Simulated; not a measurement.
## ZnO (P6_3mc): the host for defect calculations

Aim: the runs on the perfect crystal ZnO (P6_3mc) that a defect calculation needs first.

Main program and level: unnamed code; plane-wave PAW DFT, r2SCAN; single point of the host's primitive cell on a dense mesh; PAW set soft_1, in the first sound run; inputs show where later runs differ.

**1. The structure**

Symmetry: P6_3mc, No. 186, hexagonal system. The conventional cell has a = 3.138 Å, b = 3.138 Å, c = 5.056 Å, α = 90.00°, β = 90.00°, γ = 120.00°. Zn has 4 O at 1.91 to 1.92 Å nearest. Nearest to O lie 4 Zn at 1.91 to 1.92 Å. Farther neighbours and most contacts between anions are not listed.

**2. Primitive cell on a dense mesh**

A dense mesh gives the host's converged energy, against which the supercell's sampling is tested.

dense/input.yaml

```yaml
crystal:
  lattice:
    - [3.1378486288, 0.0, 0.0]
    - [-1.5689243144, 2.7174566258, 0.0]
    - [0.0, 0.0, 5.0558422456]
  atoms:
    - { symbol: Zn, position: [0.6666666667, 0.3333333333, 0.5004175159] }
    - { symbol: Zn, position: [0.3333333333, 0.6666666667, 0.0004175159] }
    - { symbol: O, position: [0.6666666667, 0.3333333333, 0.8798924841] }
    - { symbol: O, position: [0.3333333333, 0.6666666667, 0.3798924841] }
basis:
  ecutwfc: 500
  xc_grid: 2
hamiltonian:
  xc: r2scan
  pseudopotentials: { kind: paw, paw: { folder: soft_1 } }
kpoints:
  mp_grid: { grid: [10, 10, 6] }
scf:
  occupations: { method: fermi_dirac, width: 0.01 }
  max_iter: 80
```

Started as:

```console
> dft run input.yaml --threads 4 --pin off --max-ram 15073MiB --backend cpu --events-out ev --progress --plain --runs-dir out
```

Numbers of over 12 decimals in the logs are rounded to 6 here.

Log:

```text
Engine: dft, aarch64-unknown-linux-gnu
Pseudopotentials: kind: paw
Pseudopotential: Zn, paw, valence charge 12, recommended cutoff 500 eV (meta_gga), soft_1/Zn.paw
Pseudopotential: O, paw, valence charge 6, recommended cutoff 500 eV (meta_gga), soft_1/O.paw
Functional definition: r2SCAN
  parameter k0 = 0.174
  parameter k1 = 0.065
  parameter a1 = 4.9479
  exchange = r2scan_x(k0 = k0, k1 = k1, a1 = a1)
  correlation = r2scan_c
Crystal: 4 atoms, lattice volume = 43.111 Å³
Basis set: ecut = 500 eV, 1099 PW (Γ), exchange–correlation on 48×48×80 points (8 copies of the dense FFT grid, shifted against one another)
Bands: 22, of which v1, the nominal top of the filled ones, is band 18 counted from 1 (17 counted from 0)
Symmetry: 12 space group operations
Space group: P63mc (ITA 186), of the structure as read, at distance tolerance 3.5e-5 Å
k-points: 56 of 600 (time reversal used)
Non-local potential: Zn, projectors of the file, l = 0: 2, l = 1: 2, l = 2: 3, l = 3: 1
Non-local potential: O, projectors of the file, l = 0: 2, l = 1: 2, l = 2: 1
PAW form: soft (Blöchl's): semilocal exchange-correlation on the pseudo side does not see the compensation charge
PAW frozen core: Zn, regenerated for the run's functional (the file was generated under x = pbe(κ = 0.804, μ = 0.219515), c = pbe(β = 0.066725))
PAW frozen core: O, regenerated for the run's functional (the file was generated under x = pbe(κ = 0.804, μ = 0.219515), c = pbe(β = 0.066725))
PAW one-centre angular grid: Zn, 590 points (default); XC on 160 Gauss nodes
PAW one-centre angular grid: O, 302 points (default); XC on 160 Gauss nodes
Initial density: superposition of atomic densities (chi_scale 0.1, normalization cell, long waves kept (reshape's long-wave potential 0.00 eV rms))
Initial wavefunctions: pseudopotential atomic-orbital guess
Functional: x = r2scan, c = r2scan; τ floored in thin density (d = 2e-4 eV/Å³)
SCF iter   1: F=—  HF=-7790.612330 eV  |F-HF|=—  |Δ(HF+E_count)|=         —  Δρ=1.30e-1  dr2=3.84e0  dr2_τ=1.29e-1  ethr=3.10e-3  ⟨swp⟩=6.1  Hψ=6509  notcnv=0
preconditioner: auto → Resta (q_TF=auto, 2.648 Å⁻¹)  ε∞=5.8  [insulator: Δε(μ)=2.023 eV  Ē_g=15.567 eV  σ=0.010 eV  W_gap=1.00  n_scr=22 (ndim 8)  ℏωp=33.9 eV  f_vac=0.000  D(μ)=0.00/eV (n_scr^D=0)  ε∞_Penn≈5.8]
SCF iter   2: F=—  HF=-7789.680926 eV  |F-HF|=—  |Δ(HF+E_count)|=   9.31e-1  Δρ=3.22e-2  dr2=3.68e-1  dr2_τ=1.75e-2  ethr=3.10e-3  ⟨swp⟩=3.0  Hψ=3002  notcnv=0
SCF iter   3: F=—  HF=-7789.659231 eV  |F-HF|=—  |Δ(HF+E_count)|=   2.17e-2  Δρ=2.28e-2  dr2=1.75e-1  dr2_τ=4.02e-3  ethr=1.02e-3  ⟨swp⟩=2.0  Hψ=2744  notcnv=0
SCF iter   4: F=—  HF=-7789.655412 eV  |F-HF|=—  |Δ(HF+E_count)|=   3.82e-3  Δρ=8.61e-3  dr2=1.52e-2  dr2_τ=5.13e-4  ethr=4.85e-4  ⟨swp⟩=2.8  Hψ=2396  notcnv=0
SCF iter   5: F=—  HF=-7789.666955 eV  |F-HF|=—  |Δ(HF+E_count)|=   1.15e-2  Δρ=2.61e-3  dr2=1.76e-3  dr2_τ=6.84e-5  ethr=4.21e-5  ⟨swp⟩=3.0  Hψ=2982  notcnv=0
SCF iter   6: F=—  HF=-7789.666728 eV  |F-HF|=—  |Δ(HF+E_count)|=   2.27e-4  Δρ=7.72e-4  dr2=1.58e-4  dr2_τ=2.17e-6  ethr=4.89e-6  ⟨swp⟩=2.3  Hψ=2102  notcnv=0
SCF iter   7: F=—  HF=-7789.666747 eV  |F-HF|=—  |Δ(HF+E_count)|=   1.87e-5  Δρ=1.39e-4  dr2=6.08e-6  dr2_τ=3.49e-7  ethr=4.40e-7  ⟨swp⟩=2.4  Hψ=2420  notcnv=0
SCF iter   8: F=—  HF=-7789.666747 eV  |F-HF|=—  |Δ(HF+E_count)|=   3.53e-7  Δρ=6.86e-5  dr2=1.51e-6  dr2_τ=1.50e-7  ethr=1.69e-8  ⟨swp⟩=2.0  Hψ=2240  notcnv=0
SCF iter   9: F=—  HF=-7789.666747 eV  |F-HF|=—  |Δ(HF+E_count)|=   3.85e-7  Δρ=1.87e-5  dr2=1.14e-7  dr2_τ=4.08e-9  ethr=4.19e-9  ⟨swp⟩=2.8  Hψ=2224  notcnv=0
SCF iter  10: F=-7789.666747 eV  HF=-7789.666747 eV  |F-HF|=5.46e-9  |Δ(HF+E_count)|=   2.37e-8  Δρ=4.70e-6  dr2=7.35e-9  dr2_τ=2.24e-10  ethr=2.78e-10  ⟨swp⟩=2.0  Hψ=2466  notcnv=0
SCF 1 converged in 10 iterations: F = -7789.666747 eV  dr2 = 7.35e-9
  greatest PAW one-centre occupation: 0.987 electrons in one spin orbital (limit 2), on the Zn atom at site 1 (counted from 0), in its partial waves of l = 2
SCF converged after 10 iterations
Free energy (F): -7789.666747 eV
Harris-Foulkes:  -7789.666747 eV  (|F-HF|=5.46e-9)
Internal energy: -7789.666747 eV  (E = F + TS)
E sigma→0 (E₀):  -7789.666747 eV
Fermi energy:    9.066408 eV
--- Per-component energies (eV) ---
  E_band       = 87.800262
  E_kinetic    = 636.647977
  E_local      = -4307.965438  (includes V_loc(G=0)·N_el)
  E_nonlocal   = 1768.819566
  E_hartree    = 1625.877596
  E_xc         = -282.278545
  E_vxc        = -307.482906  (∫ρ·V_xc dr)
  E_paw        = -4168.165878  (= ΣΔE_a)
  E_vpaw       = -971.962388  (= ΣTr[D̂ρ^β])
  E_aug_tail   = 0.000633  (compensation charges beyond the density's cutoff)
  E_vtau       = 17.991311  (kinetic-family band-sum trace: ∫τ·v_τ [+ j·A + Jᵃ·Aᵃ] dr)
  E_ewald      = -3062.173542
  E_core_change = -0.429116  (= ΣΔE_core)
  E_smearing   = -0.000000  (= −TS)
  E_closure    = 0.000000  (closes the sum)
  Σ components = -7789.666747   (vs F -7789.666747, Δ=0.00e0)
```

Wall time 2.7 s (4 threads of Arm Neoverse V2, shared host); peak memory 0.39 GiB.

**3. Self-consistent run**

This step: plane-wave PAW DFT, r2SCAN; single point of the defect-free supercell, a test of its k-points; PAW set soft_1.

System of this step: ZnO (P6_3mc). The cell holds 72 atoms: 36 Zn and 36 O. Cell: a = 9.414 Å, b = 9.414 Å, c = 10.112 Å, α = 90.0°, β = 90.0°, γ = 120.0°.

pristine.sampling/input.yaml

```yaml
crystal:
  lattice:
    - [9.4135458865, 0.0, 0.0]
    - [-4.7067729432, 8.1523698774, 0.0]
    - [0.0, 0.0, 10.1116844911]
  atoms:
    - { symbol: Zn, position: [0.2222222222, 0.1111111111, 0.250208758] }
    - { symbol: Zn, position: [0.1111111111, 0.2222222222, 0.000208758] }
    - { symbol: O, position: [0.2222222222, 0.1111111111, 0.439946242] }
    - { symbol: O, position: [0.1111111111, 0.2222222222, 0.189946242] }
    - { symbol: Zn, position: [0.2222222222, 0.1111111111, 0.750208758] }
    - { symbol: Zn, position: [0.1111111111, 0.2222222222, 0.500208758] }
    - { symbol: O, position: [0.2222222222, 0.1111111111, 0.939946242] }
    - { symbol: O, position: [0.1111111111, 0.2222222222, 0.689946242] }
    - { symbol: Zn, position: [0.2222222222, 0.4444444444, 0.250208758] }
    - { symbol: Zn, position: [0.1111111111, 0.5555555556, 0.000208758] }
    - { symbol: O, position: [0.2222222222, 0.4444444444, 0.439946242] }
    - { symbol: O, position: [0.1111111111, 0.5555555556, 0.189946242] }
    - { symbol: Zn, position: [0.2222222222, 0.4444444444, 0.750208758] }
    - { symbol: Zn, position: [0.1111111111, 0.5555555556, 0.500208758] }
    - { symbol: O, position: [0.2222222222, 0.4444444444, 0.939946242] }
    - { symbol: O, position: [0.1111111111, 0.5555555556, 0.689946242] }
    - { symbol: Zn, position: [0.2222222222, 0.7777777778, 0.250208758] }
    - { symbol: Zn, position: [0.1111111111, 0.8888888889, 0.000208758] }
    - { symbol: O, position: [0.2222222222, 0.7777777778, 0.439946242] }
    - { symbol: O, position: [0.1111111111, 0.8888888889, 0.189946242] }
    - { symbol: Zn, position: [0.2222222222, 0.7777777778, 0.750208758] }
    - { symbol: Zn, position: [0.1111111111, 0.8888888889, 0.500208758] }
    - { symbol: O, position: [0.2222222222, 0.7777777778, 0.939946242] }
    - { symbol: O, position: [0.1111111111, 0.8888888889, 0.689946242] }
    - { symbol: Zn, position: [0.5555555556, 0.1111111111, 0.250208758] }
    - { symbol: Zn, position: [0.4444444444, 0.2222222222, 0.000208758] }
    - { symbol: O, position: [0.5555555556, 0.1111111111, 0.439946242] }
    - { symbol: O, position: [0.4444444444, 0.2222222222, 0.189946242] }
    - { symbol: Zn, position: [0.5555555556, 0.1111111111, 0.750208758] }
    - { symbol: Zn, position: [0.4444444444, 0.2222222222, 0.500208758] }
    - { symbol: O, position: [0.5555555556, 0.1111111111, 0.939946242] }
    - { symbol: O, position: [0.4444444444, 0.2222222222, 0.689946242] }
    - { symbol: Zn, position: [0.5555555556, 0.4444444444, 0.250208758] }
    - { symbol: Zn, position: [0.4444444444, 0.5555555556, 0.000208758] }
    - { symbol: O, position: [0.5555555556, 0.4444444444, 0.439946242] }
    - { symbol: O, position: [0.4444444444, 0.5555555556, 0.189946242] }
    - { symbol: Zn, position: [0.5555555556, 0.4444444444, 0.750208758] }
    - { symbol: Zn, position: [0.4444444444, 0.5555555556, 0.500208758] }
    - { symbol: O, position: [0.5555555556, 0.4444444444, 0.939946242] }
    - { symbol: O, position: [0.4444444444, 0.5555555556, 0.689946242] }
    - { symbol: Zn, position: [0.5555555556, 0.7777777778, 0.250208758] }
    - { symbol: Zn, position: [0.4444444444, 0.8888888889, 0.000208758] }
    - { symbol: O, position: [0.5555555556, 0.7777777778, 0.439946242] }
    - { symbol: O, position: [0.4444444444, 0.8888888889, 0.189946242] }
    - { symbol: Zn, position: [0.5555555556, 0.7777777778, 0.750208758] }
    - { symbol: Zn, position: [0.4444444444, 0.8888888889, 0.500208758] }
    - { symbol: O, position: [0.5555555556, 0.7777777778, 0.939946242] }
    - { symbol: O, position: [0.4444444444, 0.8888888889, 0.689946242] }
    - { symbol: Zn, position: [0.8888888889, 0.1111111111, 0.250208758] }
    - { symbol: Zn, position: [0.7777777778, 0.2222222222, 0.000208758] }
    - { symbol: O, position: [0.8888888889, 0.1111111111, 0.439946242] }
    - { symbol: O, position: [0.7777777778, 0.2222222222, 0.189946242] }
    - { symbol: Zn, position: [0.8888888889, 0.1111111111, 0.750208758] }
    - { symbol: Zn, position: [0.7777777778, 0.2222222222, 0.500208758] }
    - { symbol: O, position: [0.8888888889, 0.1111111111, 0.939946242] }
    - { symbol: O, position: [0.7777777778, 0.2222222222, 0.689946242] }
    - { symbol: Zn, position: [0.8888888889, 0.4444444444, 0.250208758] }
    - { symbol: Zn, position: [0.7777777778, 0.5555555556, 0.000208758] }
    - { symbol: O, position: [0.8888888889, 0.4444444444, 0.439946242] }
    - { symbol: O, position: [0.7777777778, 0.5555555556, 0.189946242] }
    - { symbol: Zn, position: [0.8888888889, 0.4444444444, 0.750208758] }
    - { symbol: Zn, position: [0.7777777778, 0.5555555556, 0.500208758] }
    - { symbol: O, position: [0.8888888889, 0.4444444444, 0.939946242] }
    - { symbol: O, position: [0.7777777778, 0.5555555556, 0.689946242] }
    - { symbol: Zn, position: [0.8888888889, 0.7777777778, 0.250208758] }
    - { symbol: Zn, position: [0.7777777778, 0.8888888889, 0.000208758] }
    - { symbol: O, position: [0.8888888889, 0.7777777778, 0.439946242] }
    - { symbol: O, position: [0.7777777778, 0.8888888889, 0.189946242] }
    - { symbol: Zn, position: [0.8888888889, 0.7777777778, 0.750208758] }
    - { symbol: Zn, position: [0.7777777778, 0.8888888889, 0.500208758] }
    - { symbol: O, position: [0.8888888889, 0.7777777778, 0.939946242] }
    - { symbol: O, position: [0.7777777778, 0.8888888889, 0.689946242] }
basis:
  ecutwfc: 500
  xc_grid: 2
hamiltonian:
  xc: r2scan
  pseudopotentials: { kind: paw, paw: { folder: soft_1 } }
kpoints:
  mp_grid: { grid: [1, 1, 1], shift: [0.25, 0.25, 0.25] }
scf:
  occupations: { method: fermi_dirac, width: 0.01 }
  max_iter: 80
```

Log:

```text
[...]
Crystal: 72 atoms, lattice volume = 775.998 Å³
Basis set: ecut = 500 eV, 19669 PW (Γ), exchange–correlation on 144×144×150 points (8 copies of the dense FFT grid, shifted against one another)
Bands: 396, of which v1, the nominal top of the filled ones, is band 324 counted from 1 (323 counted from 0)
Symmetry: 36 space group operations
k-points: 1
[...]
SCF iter   1: F=—  HF=-140231.619754 eV  |F-HF|=—  |Δ(HF+E_count)|=         —  Δρ=1.29e-1  dr2=6.88e1  dr2_τ=2.26e0  ethr=3.10e-3  ⟨swp⟩=6.0  Hψ=1697  notcnv=0  defer=3
[...]
SCF iter   3: F=—  HF=-140214.457934 eV  |F-HF|=—  |Δ(HF+E_count)|=   4.68e-1  Δρ=2.26e-2  dr2=3.11e0  dr2_τ=7.05e-2  ethr=1.03e-3  ⟨swp⟩=2.0  Hψ=716  notcnv=0  defer=45
automatic band count: iteration 3 solves 375 bands in place of 396: the levels show a gap, and the empty bands left out lie too high to hold charge; the band table lists the bands solved (type scf.n_extra_bands for more)
SCF iter   4: F=—  HF=-140214.406314 eV  |F-HF|=—  |Δ(HF+E_count)|=   5.16e-2  Δρ=8.64e-3  dr2=2.70e-1  dr2_τ=9.89e-3  ethr=4.80e-4  ⟨swp⟩=2.0  Hψ=624  notcnv=0  defer=45
[...]
SCF iter   9: F=-140214.611002 eV  HF=-140214.611002 eV  |F-HF|=5.40e-8  |Δ(HF+E_count)|=   2.25e-6  Δρ=5.82e-6  dr2=2.98e-7  dr2_τ=1.00e-8  ethr=1.20e-10  ⟨swp⟩=1.0  Hψ=1042  notcnv=0
SCF 1 converged in 9 iterations: F = -140214.611002 eV  dr2 = 2.98e-7
[...]
SCF converged after 9 iterations
Free energy (F): -140214.611002 eV
[...]
Internal energy: -140214.611002 eV  (E = F + TS)
E sigma→0 (E₀):  -140214.611002 eV
Fermi energy:    9.635841 eV
[...]
```

It took 23 s on 4 threads; peak memory 2.3 GiB.

Numbers from this step:

| Quantity | Value |
| --- | --- |
| energy over dense mesh | -0.008466 eV/atom |

(Continued in part 2 of 3.)

[Logs are printed without paths, hosts, clocks, repeated set-up lines and the standing remarks that a program may print on its own settings, such as how far it seeks lower states.]

[Hosts, paths, dates, database ids (printed as entryN), source tags and the programs' standing remarks are cut or masked in the printed files.]

[Runs of the host that timed out are not shown.]

[For some hosts the program warned that the k-mesh of the response run may be too coarse for force constants and the static dielectric constant; such warnings are not always shown.]

[The program warned that the k-mesh of a response run behind this text may be too coarse: force constants, and the static dielectric constant and all else formed from them, are not shown converged.]
